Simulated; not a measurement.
## HfPI (model structure): optical spectrum from first principles

Wanted: where HfPI (model structure) starts to absorb, how strongly, and its refractive index. The structure is a model built here, which may or may not match a known phase. It was built so: All N replaced by P in the R-3m structure of HfIN.

Calculated with an electronic-structure code; DFT, PBE, plane-wave PAW, default files, scalar-relativistic, independent-particle optical response without local fields.

### Step 1. Starting point

Symmetry: R-3m, No. 166, trigonal system. Conventional cell: a = 4.004 Å, b = 4.004 Å, c = 35.057 Å, α = 90.00°, β = 90.00°, γ = 120.00°. Hf has 4 P at 2.30 to 2.35 Å and 3 I at 3.32 Å nearest. I has 3 Hf at 3.32 Å nearest. P has 4 Hf at 2.30 to 2.35 Å nearest. All N replaced by P in the R-3m structure of HfIN. Farther neighbours and most contacts between anions are not listed.

Coordinates:

```cif
data_structure
_symmetry_space_group_name_H-M 'P 1'
_symmetry_Int_Tables_number 1
_cell_length_a 11.9121
_cell_length_b 11.9121
_cell_length_c 11.9121
_cell_angle_alpha 19.348
_cell_angle_beta 19.348
_cell_angle_gamma 19.348
_cell_volume 162.21
loop_
_atom_site_label
_atom_site_type_symbol
_atom_site_fract_x
_atom_site_fract_y
_atom_site_fract_z
_atom_site_occupancy
Hf1 Hf 0.20560 0.20560 0.20560 1
Hf2 Hf 0.79440 0.79440 0.79440 1
I3 I 0.60695 0.60695 0.60695 1
I4 I 0.39305 0.39305 0.39305 1
P5 P 0.86006 0.86006 0.86006 1
P6 P 0.13994 0.13994 0.13994 1
```

### Step 2. Relaxation

Spectra hang on bond lengths, so the cell is first brought to its minimum.

This step: DFT, PBE, plane-wave PAW, default files, scalar-relativistic, relaxation.

input.yaml reads:

```yaml
crystal:
  lattice:
    - [2.00176426, 1.15571914, 11.6857347]
    - [-2.00176426, 1.15571914, 11.6857347]
    - [0.0, -2.31143827, 11.6857347]
  atoms:
    - { symbol: Hf, position: [0.205598, 0.205598, 0.205598] }
    - { symbol: Hf, position: [0.794402, 0.794402, 0.794402] }
    - { symbol: I, position: [0.60695274, 0.60695274, 0.60695274] }
    - { symbol: I, position: [0.39304726, 0.39304726, 0.39304726] }
    - { symbol: P, position: [0.86005566, 0.86005566, 0.86005566] }
    - { symbol: P, position: [0.13994434, 0.13994434, 0.13994434] }
kpoints:
  mp_grid: { grid: [7, 7, 7] }
scf:
  occupations: { method: fermi_dirac, width: 0.05 }
hamiltonian:
  xc: pbe
  pseudopotentials: { kind: paw }
output:
  forces: true
  stress: true
relax:
  f_tol: 0.02
  max_steps: 50
  cell: {}
```

Launch:

```console
dft run input.yaml --threads 2 --pin off --max-ram 5120MiB --backend cpu --events-out ev --progress --plain --runs-dir out
```

Numbers of over 12 decimals in the logs are rounded to 6 here.

Output:

```text
basis.fft_grid_basis auto: the FFT boxes are laid along the combinations [[1, 0, -1], [0, 1, -1], [0, 0, 1]] of the cell's own vectors, 4.004, 4.004 and 11.912 Å long. The dense box has 27×27×80 points. Along the cell's own vectors, as sized, it would have 80×80×80, 8.78 times as many. Of the 12 symmetry operations that the crystal satisfies within crystal.symmetry.tolerance (time reversal apart; of a slab, those tha [...]
Engine: dft, x86_64-unknown-linux-gnu
Pseudopotentials: kind: paw
Pseudopotential: Hf, paw, valence charge 26, recommended cutoff 420 eV (normal), Hf.paw
Pseudopotential: I, paw, valence charge 17, recommended cutoff 420 eV (normal), I.paw
Pseudopotential: P, paw, valence charge 5, recommended cutoff 420 eV (normal), P.paw
Functional definition: PBE
  parameter kappa = 0.804
  parameter beta = 0.066725
  exchange = pbe_x(kappa = kappa, mu = beta*pi^2/3)
  correlation = pbe_c(beta = beta)
Crystal: 6 atoms, lattice volume = 162.208 Å³
Basis set: ecut = 420 eV, 3171 PW (Γ), FFT grids on a1−a3, a2−a3, a3, exchange–correlation on 54×54×160 points (8 copies of the dense FFT grid, shifted against one another)
Bands: 58, of which v1, the nominal top of the filled ones, is band 48 counted from 1 (47 counted from 0)
Symmetry: 12 space group operations
Space group: R-3m (ITA 166), of the structure as read, at distance tolerance 5.5e-5 Å
k-points: 44 of 343
Non-local potential: Hf, projectors of the file, l = 0: 3, l = 1: 2, l = 2: 2, l = 3: 3
Non-local potential: I, projectors of the file, l = 0: 2, l = 1: 2, l = 2: 2, l = 3: 2
Non-local potential: P, projectors of the file, l = 0: 2, l = 1: 2, l = 2: 2
PAW form: soft (Blöchl's): semilocal exchange-correlation on the pseudo side does not see the compensation charge
PAW one-centre angular grid: Hf, 590 points (default); XC on 64 Gauss nodes
PAW one-centre angular grid: I, 590 points (default); XC on 64 Gauss nodes
PAW one-centre angular grid: P, 110 points (default); XC on 64 Gauss nodes
Initial density: superposition of atomic densities (neutral atoms: chi_scale 0, normalization atom), corrected by the library's trained network
Initial wavefunctions: pseudopotential atomic-orbital guess
Functional: x = pbe(κ = 0.804, μ = 0.219515), c = pbe(β = 0.066725)
SCF iter   1: F=—  HF=-47981.990393 eV  |F-HF|=—  |Δ(HF+E_count)|=         —  Δρ=3.89e-3  dr2=9.38e-2  ethr=1.77e-3  ⟨swp⟩=6.9  Hψ=9809  notcnv=0  defer=28
preconditioner: auto → LDOS  [metal: Δε(μ)=0.075 eV  Ē_g=11.447 eV  σ=0.050 eV  W_gap=0.32  n_scr=44 (ndim 8)  ℏωp=22.6 eV  f_vac=0.147  D(μ)=0.39/eV (n_scr^D=2)  β→1.0]
SCF iter   2: F=—  HF=-47982.114264 eV  |F-HF|=—  |Δ(HF+E_count)|=   1.24e-1  Δρ=9.26e-3  dr2=1.58e0  ethr=9.77e-5  ⟨swp⟩=3.7  Hψ=5580  notcnv=0  defer=138
SCF iter   3: F=—  HF=-47981.978611 eV  |F-HF|=—  |Δ(HF+E_count)|=   1.36e-1  Δρ=7.78e-4  dr2=4.70e-3  ethr=9.77e-5  ⟨swp⟩=3.6  Hψ=4833  notcnv=0  defer=138
SCF iter   4: F=—  HF=-47981.978105 eV  |F-HF|=—  |Δ(HF+E_count)|=   5.06e-4  Δρ=3.27e-4  dr2=4.16e-4  ethr=4.89e-6  ⟨swp⟩=2.6  Hψ=4518  notcnv=0  defer=135
SCF iter   5: F=—  HF=-47981.978039 eV  |F-HF|=—  |Δ(HF+E_count)|=   6.66e-5  Δρ=1.61e-4  dr2=1.60e-4  ethr=4.33e-7  ⟨swp⟩=2.0  Hψ=4442  notcnv=0  defer=135
SCF iter   6: F=—  HF=-47981.978008 eV  |F-HF|=—  |Δ(HF+E_count)|=   3.10e-5  Δρ=3.70e-5  dr2=6.98e-6  ethr=1.67e-7  ⟨swp⟩=2.0  Hψ=4440  notcnv=0  defer=135
SCF iter   7: F=—  HF=-47981.978018 eV  |F-HF|=—  |Δ(HF+E_count)|=   1.04e-5  Δρ=1.20e-5  dr2=2.00e-7  ethr=7.27e-9  ⟨swp⟩=2.7  Hψ=4060  notcnv=0  defer=135
SCF iter   8: F=-47981.978018 eV  HF=-47981.978018 eV  |F-HF|=1.19e-8  |Δ(HF+E_count)|=   3.98e-8  Δρ=2.63e-6  dr2=2.28e-8  ethr=1.04e-10  ⟨swp⟩=5.0  Hψ=9935  notcnv=0
SCF 1 converged in 8 iterations: F = -47981.978018 eV  dr2 = 2.28e-8
  greatest PAW one-centre occupation: 0.999 electrons in one spin orbital (limit 2), on the I atom at site 3 (counted from 0), in its partial waves of l = 2
relax step   1: F+E_penalty+E_count = -47981.97801817 eV  Δ(F+E_penalty+E_count) = +0.000e0 eV  max|allowed force component| = 5.466e0 eV/Å  Δτ_max = 0.0000 Å  P = +16.383 GPa  Ω = 162.208 Å³  (8 SCF iters, dr2 threshold 1.00e-7 eV, accepted)
Crystal: 6 atoms, lattice volume = 178.142 Å³
Basis set: ecut = 420 eV, 3435 PW (Γ), FFT grids on a1−a3, a2−a3, a3, exchange–correlation on 54×54×160 points (8 copies of the dense FFT grid, shifted against one another)
Initial density: handed on by an earlier stage of this run
Initial wavefunctions: those handed on with the density
SCF iter   1: F=—  HF=-47986.218343 eV  |F-HF|=—  |Δ(HF+E_count)|=         —  Δρ=3.19e-2  dr2=1.01e1  ethr=3.10e-3  ⟨swp⟩=8.2  Hψ=11023  notcnv=0  defer=1
preconditioner: auto → Resta (q_TF=auto, 2.461 Å⁻¹)  ε∞=4.7  [insulator: Δε(μ)=0.754 eV  Ē_g=11.244 eV  σ=0.050 eV  W_gap=1.00  n_scr=44 (ndim 8)  ℏωp=21.6 eV  f_vac=0.186  D(μ)=0.00/eV (n_scr^D=0)  ε∞_Penn≈4.7]
SCF iter   2: F=—  HF=-47984.515272 eV  |F-HF|=—  |Δ(HF+E_count)|=    1.70e0  Δρ=9.77e-3  dr2=4.82e-1  ethr=3.10e-3  ⟨swp⟩=4.0  Hψ=4534  notcnv=0  defer=143
SCF iter   3: F=—  HF=-47984.447835 eV  |F-HF|=—  |Δ(HF+E_count)|=   6.74e-2  Δρ=4.38e-3  dr2=1.98e-2  ethr=5.02e-4  ⟨swp⟩=3.7  Hψ=4676  notcnv=0  defer=146
SCF iter   4: F=—  HF=-47984.447150 eV  |F-HF|=—  |Δ(HF+E_count)|=   6.85e-4  Δρ=1.90e-3  dr2=5.30e-3  ethr=2.07e-5  ⟨swp⟩=2.0  Hψ=4925  notcnv=0  defer=146
SCF iter   5: F=—  HF=-47984.445787 eV  |F-HF|=—  |Δ(HF+E_count)|=   1.36e-3  Δρ=4.19e-4  dr2=1.06e-3  ethr=5.52e-6  ⟨swp⟩=2.0  Hψ=3985  notcnv=0  defer=146
SCF iter   6: F=—  HF=-47984.445892 eV  |F-HF|=—  |Δ(HF+E_count)|=   1.05e-4  Δρ=2.22e-4  dr2=1.96e-4  ethr=1.10e-6  ⟨swp⟩=2.0  Hψ=2951  notcnv=0  defer=146
SCF iter   7: F=—  HF=-47984.445992 eV  |F-HF|=—  |Δ(HF+E_count)|=   1.00e-4  Δρ=7.32e-5  dr2=2.75e-5  ethr=2.04e-7  ⟨swp⟩=2.0  Hψ=3840  notcnv=0  defer=146
SCF iter   8: F=—  HF=-47984.446012 eV  |F-HF|=—  |Δ(HF+E_count)|=   1.95e-5  Δρ=2.29e-5  dr2=1.94e-6  ethr=2.86e-8  ⟨swp⟩=2.4  Hψ=4154  notcnv=0  defer=146
SCF iter   9: F=-47984.446016 eV  HF=-47984.446016 eV  |F-HF|=2.52e-7  |Δ(HF+E_count)|=   3.75e-6  Δρ=7.21e-6  dr2=1.27e-7  ethr=6.25e-10  ⟨swp⟩=5.4  Hψ=10560  notcnv=0
SCF 2 converged in 9 iterations: F = -47984.446016 eV  dr2 = 1.27e-7
relax step   2: F+E_penalty+E_count = -47984.44601583 eV  Δ(F+E_penalty+E_count) = -2.468e0 eV  max|allowed force component| = 1.283e0 eV/Å  Δτ_max = 0.1833 Å  P = +3.970 GPa  Ω = 178.142 Å³  energy of the carried Pulay correction = -3.630e-3 eV  (9 SCF iters, dr2 threshold 6.00e-7 eV, accepted)
Crystal: 6 atoms, lattice volume = 185.238 Å³
[...]
SCF iter   4: F=—  HF=-47984.655841 eV  |F-HF|=—  |Δ(HF+E_count)|=   3.94e-4  Δρ=5.32e-4  dr2=1.00e-3  ethr=6.05e-6  ⟨swp⟩=2.0  Hψ=4412  notcnv=0  defer=138
SCF iter   5: F=—  HF=-47984.655114 eV  |F-HF|=—  |Δ(HF+E_count)|=   7.27e-4  Δρ=2.53e-4  dr2=2.24e-4  ethr=1.04e-6  ⟨swp⟩=2.0  Hψ=4526  notcnv=0  defer=138
SCF iter   6: F=—  HF=-47984.655164 eV  |F-HF|=—  |Δ(HF+E_count)|=   5.05e-5  Δρ=1.07e-4  dr2=5.04e-5  ethr=2.34e-7  ⟨swp⟩=2.0  Hψ=3731  notcnv=0  defer=138
SCF iter   7: F=—  HF=-47984.655188 eV  |F-HF|=—  |Δ(HF+E_count)|=   2.42e-5  Δρ=3.51e-5  dr2=4.86e-6  ethr=5.25e-8  ⟨swp⟩=2.0  Hψ=3587  notcnv=0  defer=138
SCF iter   8: F=-47984.655194 eV  HF=-47984.655193 eV  |F-HF|=3.46e-7  |Δ(HF+E_count)|=   5.20e-6  Δρ=1.21e-5  dr2=4.95e-7  ethr=6.25e-10  ⟨swp⟩=5.4  Hψ=11142  notcnv=0
SCF 3 converged in 8 iterations: F = -47984.655194 eV  dr2 = 4.95e-7
relax step   3: F+E_penalty+E_count = -47984.65519377 eV  Δ(F+E_penalty+E_count) = -2.092e-1 eV  max|allowed force component| = 2.021e-1 eV/Å  Δτ_max = 0.0798 Å  P = +1.062 GPa  Ω = 185.238 Å³  energy of the carried Pulay correction = -5.140e-3 eV  (8 SCF iters, dr2 threshold 6.00e-7 eV, accepted)
[...]
relax step   4: F+E_penalty+E_count = -47984.67565769 eV  Δ(F+E_penalty+E_count) = -2.046e-2 eV  max|allowed force component| = 3.133e-2 eV/Å  Δτ_max = 0.0587 Å  P = -0.267 GPa  Ω = 186.141 Å³  energy of the carried Pulay correction = -5.327e-3 eV  (8 SCF iters, dr2 threshold 6.00e-7 eV, accepted)
[...]
relax step   5: F+E_penalty+E_count = -47984.67847234 eV  Δ(F+E_penalty+E_count) = -2.815e-3 eV  max|allowed force component| = 9.105e-3 eV/Å  Δτ_max = 0.0163 Å  P = -0.208 GPa  Ω = 184.875 Å³  energy of the carried Pulay correction = -5.064e-3 eV  (7 SCF iters, dr2 threshold 4.78e-7 eV, accepted)
[...]
relax step   6: F+E_penalty+E_count = -47984.68118525 eV  Δ(F+E_penalty+E_count) = -2.713e-3 eV  max|allowed force component| = 2.089e-2 eV/Å  Δτ_max = 0.0336 Å  P = -0.019 GPa  Ω = 182.114 Å³  energy of the carried Pulay correction = -4.483e-3 eV  (8 SCF iters, dr2 threshold 2.45e-7 eV, accepted)
[...]
relax step   7: F+E_penalty+E_count = -47984.68120462 eV  Δ(F+E_penalty+E_count) = -1.937e-5 eV  max|allowed force component| = 9.082e-3 eV/Å  Δτ_max = 0.0100 Å  P = +0.008 GPa  Ω = 182.508 Å³  energy of the carried Pulay correction = -4.566e-3 eV  (8 SCF iters, dr2 threshold 2.73e-8 eV, accepted)
Basis set: ecut = 420 eV, 3543 PW (Γ), FFT grids on a1−a3, a2−a3, a3, exchange–correlation on 60×60×180 points (8 copies of the dense FFT grid, shifted against one another)
Initial wavefunctions: pseudopotential atomic-orbital guess (no wavefunctions were taken with the density)
iter 1 solved again at ethr=5.94e-7 eV; its pass at ethr=3.10e-3 eV (dr2=5.70e-4 eV) is discarded
SCF iter   1: F=—  HF=-47984.654923 eV  |F-HF|=—  |Δ(HF+E_count)|=         —  Δρ=9.71e-4  dr2=8.69e-5  ethr=5.94e-7  ⟨swp⟩=3.9  Hψ=16948  notcnv=0
preconditioner: auto → Resta (q_TF=auto, 2.451 Å⁻¹)  ε∞=4.5  [insulator: Δε(μ)=1.064 eV  Ē_g=11.307 eV  σ=0.050 eV  W_gap=1.00  n_scr=44 (ndim 8)  ℏωp=21.3 eV  f_vac=0.177  D(μ)=0.00/eV (n_scr^D=0)  ε∞_Penn≈4.5]
SCF iter   2: F=—  HF=-47984.673023 eV  |F-HF|=—  |Δ(HF+E_count)|=   1.81e-2  Δρ=4.91e-4  dr2=1.95e-5  ethr=9.05e-8  ⟨swp⟩=3.1  Hψ=4797  notcnv=0
SCF iter   3: F=—  HF=-47984.682730 eV  |F-HF|=—  |Δ(HF+E_count)|=   9.71e-3  Δρ=2.19e-4  dr2=3.83e-6  ethr=2.03e-8  ⟨swp⟩=3.0  Hψ=4483  notcnv=0
SCF iter   4: F=—  HF=-47984.685358 eV  |F-HF|=—  |Δ(HF+E_count)|=   2.63e-3  Δρ=5.82e-5  dr2=8.11e-7  ethr=3.99e-9  ⟨swp⟩=3.0  Hψ=4363  notcnv=0
SCF iter   5: F=—  HF=-47984.685586 eV  |F-HF|=—  |Δ(HF+E_count)|=   2.28e-4  Δρ=1.10e-5  dr2=3.38e-7  ethr=8.45e-10  ⟨swp⟩=2.9  Hψ=4392  notcnv=0
SCF iter   6: F=—  HF=-47984.685591 eV  |F-HF|=—  |Δ(HF+E_count)|=   5.48e-6  Δρ=3.81e-6  dr2=1.31e-7  ethr=3.52e-10  ⟨swp⟩=2.0  Hψ=3816  notcnv=0
SCF iter   7: F=—  HF=-47984.685591 eV  |F-HF|=—  |Δ(HF+E_count)|=   2.51e-7  Δρ=1.71e-6  dr2=3.76e-8  ethr=1.36e-10  ⟨swp⟩=2.2  Hψ=3583  notcnv=0
SCF iter   8: F=—  HF=-47984.685591 eV  |F-HF|=—  |Δ(HF+E_count)|=   1.89e-8  Δρ=8.41e-7  dr2=1.00e-8  ethr=3.92e-11  ⟨swp⟩=2.0  Hψ=3258  notcnv=0
SCF iter   9: F=—  HF=-47984.685592 eV  |F-HF|=—  |Δ(HF+E_count)|=   1.27e-9  Δρ=3.34e-7  dr2=1.57e-9  ethr=1.05e-11  ⟨swp⟩=2.0  Hψ=3517  notcnv=0
SCF iter  10: F=-47984.685592 eV  HF=-47984.685592 eV  |F-HF|=2.04e-10  |Δ(HF+E_count)|=  8.37e-10  Δρ=1.20e-7  dr2=4.27e-11  ethr=1.00e-12  ⟨swp⟩=4.0  Hψ=11229  notcnv=0
SCF 8 converged in 10 iterations: F = -47984.685592 eV  dr2 = 4.27e-11
relax step   8: F+E_penalty+E_count = -47984.68559150 eV  Δ(F+E_penalty+E_count) = -4.387e-3 eV  max|allowed force component| = 7.022e-3 eV/Å  Δτ_max = 0.0000 Å  P = +0.015 GPa  Ω = 182.508 Å³  stress off target by 1.87e-2 GPa  SCF on the basis re-selected at this cell (its energy is not comparable with the rows above)  (10 SCF iters)
basis re-selected at this cell: Δ(F+E_penalty+E_count) = -4.387e-3 eV, ΔP = +0.008 GPa vs the last step (what re-selecting the basis moved, of the pressure what is left beyond the Pulay correction that the steps carried, after the strain that the cell walked since its last selection, with what the two solves' SCF thresholds leave and, on support functions, any second-order correction that the steps lacked; it is no measure of the basis error at this ecutwfc). The dense FFT grid was sized anew with the basis: this SCF ran on 30×30×90 points, the steps before it on 27×27×80, so part of this shift can come from that change (see relax.cell in the input reference). [rest of the remark cut]
SCF converged after 10 iterations
Free energy (F): -47984.685592 eV
Harris-Foulkes:  -47984.685592 eV  (|F-HF|=2.04e-10)
Internal energy: -47984.685587 eV  (E = F + TS)
E sigma→0 (E₀):  -47984.685589 eV
Entropy (-TS):   -0.000004 eV (-0.001 meV/atom)
Fermi energy:    9.029543 eV
--- Per-component energies (eV) ---
  E_band       = -1198.182039
  E_kinetic    = 1361.365665
  E_local      = -22666.986608  (includes V_loc(G=0)·N_el)
  E_nonlocal   = -2601.729857
  E_hartree    = 10807.582039
  E_xc         = -977.844633
  E_vxc        = -909.337082  (∫ρ·V_xc dr)
  E_paw        = -24624.140696  (= ΣΔE_a)
  E_vpaw       = 2003.342487  (= ΣTr[D̂ρ^β])
  E_aug_tail   = 0.000026  (compensation charges beyond the density's cutoff)
  E_ewald      = -9282.931523
  E_smearing   = -0.000004  (= −TS)
  E_closure    = -0.000000  (closes the sum)
  Σ components = -47984.685592   (vs F -47984.685592, Δ=0.00e0)
--- Forces (eV/Å), atoms counted from 1 ---
  atom   1  Hf     0.00000000     0.00000000     0.00702164
  atom   2  Hf    -0.00000000    -0.00000000    -0.00702164
  atom   3  I      0.00000000    -0.00000000    -0.00480353
  atom   4  I      0.00000000     0.00000000     0.00480353
  atom   5  P     -0.00000000     0.00000000     0.00470655
  atom   6  P      0.00000000    -0.00000000    -0.00470655
  max |Σ_I F_I| component: 0.00e0 eV/Å
--- Stress (GPa, compression-positive) ---
        0.018690       0.000000       0.000000
        0.000000       0.018690      -0.000000
        0.000000      -0.000000       0.008625
  P = ⅓ Tr σ = 0.0153 GPa (0.153 kbar)
--- Relaxed structure (7 steps of the walk, 7 accepted, 1 SCFs on fresh bases) ---
  F+E_penalty+E_count = -47984.68559150 eV   max|allowed force component| = 7.022e-3 eV/Å   (the final SCF, on the basis selected at the relaxed cell)
  cell:  # Å, volume = 182.5082 Å³
    - [2.100145, 1.212520, 11.945186]
    - [-2.100145, 1.212520, 11.945186]
    - [0, -2.425039, 11.945186]
  atoms:
    - { symbol: Hf, position: [0.214967, 0.214967, 0.214967] }
    - { symbol: Hf, position: [0.785033, 0.785033, 0.785033] }
    - { symbol: I, position: [0.604970, 0.604970, 0.604970] }
    - { symbol: I, position: [0.395030, 0.395030, 0.395030] }
    - { symbol: P, position: [0.859135, 0.859135, 0.859135] }
    - { symbol: P, position: [0.140865, 0.140865, 0.140865] }
```

Elapsed: 25 s, on 2 threads of AMD EPYC 9R45, shared host; peak memory 0.78 GiB; 50 s of CPU time.

The steps of the relaxation:

```tsv
step	energy less that of the first step (eV)	largest force component (eV/Å)	pressure (GPa)	volume (Å³)
1	0.0000	5.4657	16.38	162.21
2	-2.4680	1.2828	3.97	178.14
3	-2.6772	0.2021	1.06	185.24
4	-2.6976	0.0313	-0.27	186.14
5	-2.7005	0.0091	-0.21	184.88
6	-2.7032	0.0209	-0.02	182.11
7	-2.7032	0.0091	0.01	182.51
8*	-2.7076	0.0070	0.02	182.51
```

Relaxation steps marked * repeat the geometry before them on a plane-wave basis chosen anew for their cell, so energy and pressure can jump there.

Forces are held to the 12 operations that the run works with; a distortion that breaks them can't arise in this run.

```tsv
conventional cell, symmetrised	before	after	change
a (Å)	4.004	4.200	+4.9 %
b (Å)	4.004	4.200	+4.9 %
c (Å)	35.057	35.836	+2.2 %
volume (Å³/atom)	27.03	30.42	+12.5 %
```

The atoms that moved most (Å, as changes of fractional coordinates times the final cell):

```tsv
atom	dx	dy	dz	length
Hf1	0.000	0.000	0.336	0.336
Hf2	0.000	0.000	-0.336	0.336
I4	0.000	0.000	0.071	0.071
I3	0.000	0.000	-0.071	0.071
P5	0.000	0.000	-0.033	0.033
P6	0.000	0.000	0.033	0.033
```

The relaxed structure:

```cif
data_structure
_symmetry_space_group_name_H-M 'P 1'
_symmetry_Int_Tables_number 1
_cell_length_a 12.1889
_cell_length_b 12.1889
_cell_length_c 12.1889
_cell_angle_alpha 19.843
_cell_angle_beta 19.843
_cell_angle_gamma 19.843
_cell_volume 182.51
loop_
_atom_site_label
_atom_site_type_symbol
_atom_site_fract_x
_atom_site_fract_y
_atom_site_fract_z
_atom_site_occupancy
Hf1 Hf 0.21497 0.21497 0.21497 1
Hf2 Hf 0.78503 0.78503 0.78503 1
I3 I 0.60497 0.60497 0.60497 1
I4 I 0.39503 0.39503 0.39503 1
P5 P 0.85914 0.85914 0.85914 1
P6 P 0.14086 0.14086 0.14086 1
```

The relaxation ends with a largest force component of 0.0070 eV/Å and a pressure of 0.02 GPa.

(Part 1 of 3 ends here.)

[Logs are printed without paths, hosts, clocks, repeated set-up lines and the standing remarks that a program may print on its own settings, such as how far it seeks lower states.]

[Hosts, paths, dates, database ids (printed as entryN), source tags and the programs' standing remarks are cut or masked in the printed files.]
